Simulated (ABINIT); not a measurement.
# Strain energy and volume change of a dilatation centre in cubic CsCaH₃

An impurity that is too large for its site pushes the surrounding crystal outward. The energy stored in this way limits how much of the impurity dissolves, and the volume change shows up in the lattice parameter. For the cubic perovskite CsCaH₃ both can be estimated from three elastic constants, once a misfit has been chosen. A further question is whether the crystal may be treated as isotropic. My first attempt at the energy contains an error, which is found and corrected further on.

| quantity | symbol | value | unit | origin |
| --- | --- | --- | --- | --- |
| elastic constant C₁₁ | $C_{11}$ | 61.52 | GPa | computed [1] |
| elastic constant C₁₂ | $C_{12}$ | 11.66 | GPa | computed [1] |
| elastic constant C₄₄ | $C_{44}$ | 21.00 | GPa | computed [1] |
| volume assigned to the defect: the mean volume per atom | $\Omega$ | 17.91 | Å³ | from the cell |
| linear misfit of that volume | $\delta$ | 0.1 | – | chosen condition |
| temperature | $T$ | 600 | K | chosen condition |
| distance from the defect | $r$ | 20 | Å | chosen condition |

[1] Computed: ABINIT 10.8.3, DFT LDA, scalar-relativistic, plane waves, JTH PAW pseudopotentials.

Constants: 160.22 GPa per eV/Å³; $k_B$ = 8.6173×10⁻⁵ eV/K.

The elastic constants and $\Omega$ are computed values for 0 K and belong to the cell relaxed in LDA. The relaxation made this cell markedly smaller than the starting structure, and LDA generally tends to give cells that are too small. The misfit stands for no particular impurity.

## First attempt: a region squeezed into its site

Let a region of volume $\Omega$, with the elastic constants of the host, have a stress-free size larger by the linear strain $\delta$ in every direction. In a cubic crystal a uniform dilatation meets only the bulk modulus,

$$K=\frac{C_{11}+2C_{12}}{3}=\frac{61.52+2\times 11.66}{3}=28.28\ \text{GPa}.$$

The site has its original size, so the region must be compressed by $\delta$ along each axis, a volume strain of $3\delta$. The energy is

$$E=\tfrac12K(3\delta)^2\Omega=\frac{4.5\times 28.28\times 0.1^2\times 17.91}{160.22}=0.1423\ \text{eV},$$

where 160.22 converts GPa Å³ to eV. At 600 K this energy lowers the solubility by the factor

$$f=\exp\left(-\frac{0.1423}{8.6173\times10^{-5}\times 600}\right)=0.0638.$$

## A check with a soft host

Suppose the shear modulus $G$ of the material goes to zero while $K$ stays fixed. The host then behaves like a liquid with a free surface far away. It flows aside, the region expands to its full size, and no energy remains. The expression above does not contain $G$ and cannot vanish, so it is wrong.

The fault lies in the words "the site has its original size". That holds only for a rigid hole. The real host yields by shear and takes up part of the misfit, so its displacement $\mathbf u$ has to be found by minimising the energy.

## The energy with a yielding host

Let $\theta(\mathbf x)$ be 1 inside the region and 0 outside. Stress comes only from the strain in excess of the stress-free one. With $C_{ijkl}\delta_{kl}=3K\delta_{ij}$ (subscripted $\delta$ is the Kronecker symbol), linear elasticity gives

$$E=\tfrac12\int\left[C_{ijkl}\,\partial_ju_i\,\partial_lu_k-6K\delta\,\theta\,\nabla\!\cdot\mathbf u+9K\delta^2\theta^2\right]d^3x .$$

The first attempt kept only the last term. In Fourier space, with $\mathbf k=k\mathbf n$ and $M_{ik}(\mathbf n)=C_{ijkl}n_jn_l$, setting the derivative with respect to $\mathbf u^*$ to zero gives

$$k^2M\mathbf u=-3iK\delta\,k\,\mathbf n\,\theta,\qquad \mathbf u(\mathbf k)=-\frac{3iK\delta}{k}\,\theta(\mathbf k)\,\Gamma\mathbf n,\qquad \Gamma=M^{-1}.$$

Inserted into the energy, the first term contributes $(3K\delta)^2\,\mathbf n\cdot\Gamma\mathbf n\,|\theta|^2$ and the second minus twice that. Hence

$$E=\tfrac12\int\frac{d^3k}{(2\pi)^3}B(\mathbf n)|\theta(\mathbf k)|^2,\qquad B(\mathbf n)=9K\delta^2-(3K\delta)^2\,\mathbf n\cdot\Gamma\mathbf n .$$

Now comes the isotropic approximation. Then $M_{ik}=G\delta_{ik}+(K+G/3)n_in_k$, so $M\mathbf n=(K+4G/3)\mathbf n$ and $\mathbf n\cdot\Gamma\mathbf n=1/(K+4G/3)$. Since $B$ no longer depends on direction and $\int|\theta|^2d^3k/(2\pi)^3=\Omega$, the energy for any shape is

$$E=\frac{6KG\,\delta^2\,\Omega}{K+4G/3}.$$

It vanishes for $G\to0$, and for $G\to\infty$ it returns the rigid-hole result.

## Shear moduli and corrected energy

Of the five independent shears of a cubic crystal, two have the modulus $(C_{11}-C_{12})/2$ and three have $C_{44}$. Averaging the stiffnesses gives the Voigt modulus, averaging the compliances the Reuss modulus:

$$G_V=\frac{C_{11}-C_{12}+3C_{44}}{5}=\frac{61.52-11.66+3\times21.00}{5}=22.57\ \text{GPa},$$

$$G_R=\frac{5(C_{11}-C_{12})C_{44}}{4C_{44}+3(C_{11}-C_{12})}=\frac{5235}{233.6}=22.41\ \text{GPa}.$$

The ratio of the two kinds of shear modulus is the Zener ratio,

$$A=\frac{2C_{44}}{C_{11}-C_{12}}=\frac{2\times21.00}{49.86}=0.842,$$

which would be 1 for an isotropic crystal. The energies are

$$E_V=\frac{6\times28.28\times22.57\times0.1^2\times17.91}{(28.28+4\times22.57/3)\times160.22}=0.0733\ \text{eV},$$

$$E_R=\frac{6\times28.28\times22.41\times0.1^2\times17.91}{(28.28+4\times22.41/3)\times160.22}=0.0731\ \text{eV}.$$

The yielding of the host removes about half of the first value. The solubility factor becomes

$$f=\exp\left(-\frac{0.0733}{8.6173\times10^{-5}\times600}\right)=0.242.$$

## Volume change and displacement

In a finite crystal with free surfaces the stress averages to zero. With uniform elastic constants, the average strain then equals the average stress-free strain, and

$$\Delta V=3\delta\Omega=3\times0.1\times17.91=5.37\ \text{Å}^3.$$

In an infinite isotropic medium the solution for $\mathbf u$ gives $\nabla\cdot\mathbf u=3\delta\,\theta\,K/(K+4G/3)$, which is zero outside the region. Gauss's theorem for a spherical region then yields

$$u(r)=\frac{\Delta V}{4\pi r^2}\,\frac{K}{K+4G_V/3}=\frac{5.37\times28.28}{58.37\times4\pi\times20^2}=5.2\times10^{-4}\ \text{Å}$$

at 20 Å. The surface of the region thus moves out by only about half of $\Delta V$. The rest appears when the free surfaces of a finite crystal relax.

## Direction dependence

With the cubic constants, $B$ depends on $\mathbf n$. Writing $S=n_1^2n_2^2+n_2^2n_3^2+n_3^2n_1^2$, one finds

$$\mathbf n\cdot M\mathbf n=C_{11}-2S\,(C_{11}-C_{12}-2C_{44}).$$

Along [100], [110] and [111], $S$ is 0, 1/4 and 1/3. There $\mathbf n$ is an eigenvector of $M$, so this expression is the longitudinal modulus $C_L$ and $\mathbf n\cdot\Gamma\mathbf n=1/C_L$. For a thin plate all of $\theta(\mathbf k)$ lies along the plate normal, and the energy for a volume $\Omega$ is $\tfrac92K\delta^2\Omega(1-K/C_L)$.

Energy for a thin plate normal to n, ½B(n)Ω, along three directions (from the longitudinal moduli along these directions):

| n | E (eV) |
| --- | --- |
| [100] | 0.0769 |
| [110] | 0.0724 |
| [111] | 0.0708 |

With these constants the plate normal to the soft direction ⟨111⟩ is the cheapest. This order requires $A<1$; for $A>1$ it reverses, and the plate normal to ⟨100⟩ is the cheapest. The spread between the directions is 0.0061 eV.

For a sphere, $|\theta|^2$ depends only on $k$, so $E=\tfrac12\Omega\langle B\rangle$ with all directions weighted equally. The reference value comes from this average: $M$ is formed and inverted for directions on a grid uniform in $\cos\vartheta$ and $\varphi$, and $B$ is averaged, with the grid refined until the last printed digit stands.

| step | symbol | value | unit |
| --- | --- | --- | --- |
| bulk modulus | $K$ | 28.28 | GPa |
| shear modulus, Voigt | $G_V$ | 22.57 | GPa |
| shear modulus, Reuss | $G_R$ | 22.41 | GPa |
| Zener ratio | $A$ | 0.842 | – |
| strain energy with G_V | $E_V$ | 0.0733 | eV |
| strain energy with G_R | $E_R$ | 0.0731 | eV |
| volume change of the crystal | $\Delta V$ | 5.37 | Å³ |
| radial displacement at r, infinite isotropic medium with G_V | $u(r)$ | 5.2×10⁻⁴ | Å |
| factor by which this energy lowers the solubility | $f$ | 0.242 | – |

| quantity | this estimate | held against | unit | estimate less reference |
| --- | --- | --- | --- | --- |
| energy with the Voigt modulus | 0.0733 | 0.0732 (a) | eV | +1.0×10⁻⁴ (+0.1 %) |
| energy with the Reuss modulus | 0.0731 | 0.0732 (a) | eV | −1.0×10⁻⁴ (−0.1 %) |

(a) Numerical average of B(n) over all directions with the cubic constants.

Both isotropic energies lie within about one unit of the last printed digit of the cubic average. The average of $S$ over the sphere is 1/5, which makes the average of $\mathbf n\cdot M\mathbf n$ exactly $K+4G_V/3$, so the first-order effect of the anisotropy cancels.

## What the numbers are good for

For a single, roughly spherical defect in CsCaH₃, the cubic anisotropy can be ignored as long as $A$ stays near 1. The reference shares the continuum model and all its inputs, so the agreement supports the isotropic average and says nothing about a real impurity.

If misfitting sites gather into plates, the energies for the three directions differ by up to 0.0061 / 0.0733 = 8 % of $E_V$. Which planes are favoured is less certain. The constants used here give {111}, but they belong to the small LDA cell. In a larger cell $C_{11}-C_{12}$ usually falls faster than $C_{44}$, which raises $A$. If $C_{11}-C_{12}$ fell by 1 − 0.842 = 16 % at unchanged $C_{44}$, the preference would vanish, and a larger fall would turn it towards {100}. Elastic constants at a larger volume were not computed, so the preference for {111} holds only for the cell used here.

For that, the model is a rough guide. A misfit of a tenth is beyond the safe range of linear elasticity, and a region of one atomic volume is hardly a continuum. Bonding and charge add their own energies. An equal misfit along all axes suits the Cs and Ca sites, which have full cubic symmetry; the hydrogen site is only tetragonal, and a defect there would strain the crystal unequally.

As long as no impurity is named, the next better calculation would compute the elastic constants at the measured cell volume for 600 K. This would replace the LDA volume and include the thermal expansion; both changes probably enlarge the cell. Expansion normally softens a crystal. Because $E$ is a minimum over all displacements, lower stiffness can only lower it at the same $\Omega$ and $\delta$, so softening makes the energy fall and $f$ rise. If the moduli all dropped by a tenth with $\Omega$ and $\delta$ unchanged, $f$ would grow by roughly 15 %. The larger $\Omega$ of an expanded cell works against this, since $E$ is proportional to $\Omega$ at fixed $\delta$. For a chosen impurity, a relaxed supercell would follow: at the same misfit, an impurity stiffer than the host raises the elastic energy and a softer one lowers it, while the chemical terms can have either sign.

Measured cost of this study's runs, whether or not they are used above (ABINIT, LDA, CsCaH3, 5 atoms, k-mesh 4×4×4, cutoff 24 Ha), on shared hosts:

| run | hardware | runs | wall time |
| --- | --- | --- | --- |
| single point | 4 MPI ranks of Arm Neoverse V2 | 2 | 9.5 to 12 s each |
| relax cell and atoms | 4 MPI ranks of Arm Neoverse V2 | 1 | 49 s |
| zone-centre linear response | 4 MPI ranks of Arm Neoverse V2 | 1 | 3.1 min |
| zone-centre analysis | 1 thread of Arm Neoverse V2 | 1 | 0.51 s |

Each time is that of one step. Some steps read the files of earlier runs, which need not all be listed here.

[Starting structures of one or more of these runs were taken from the Materials Project.]
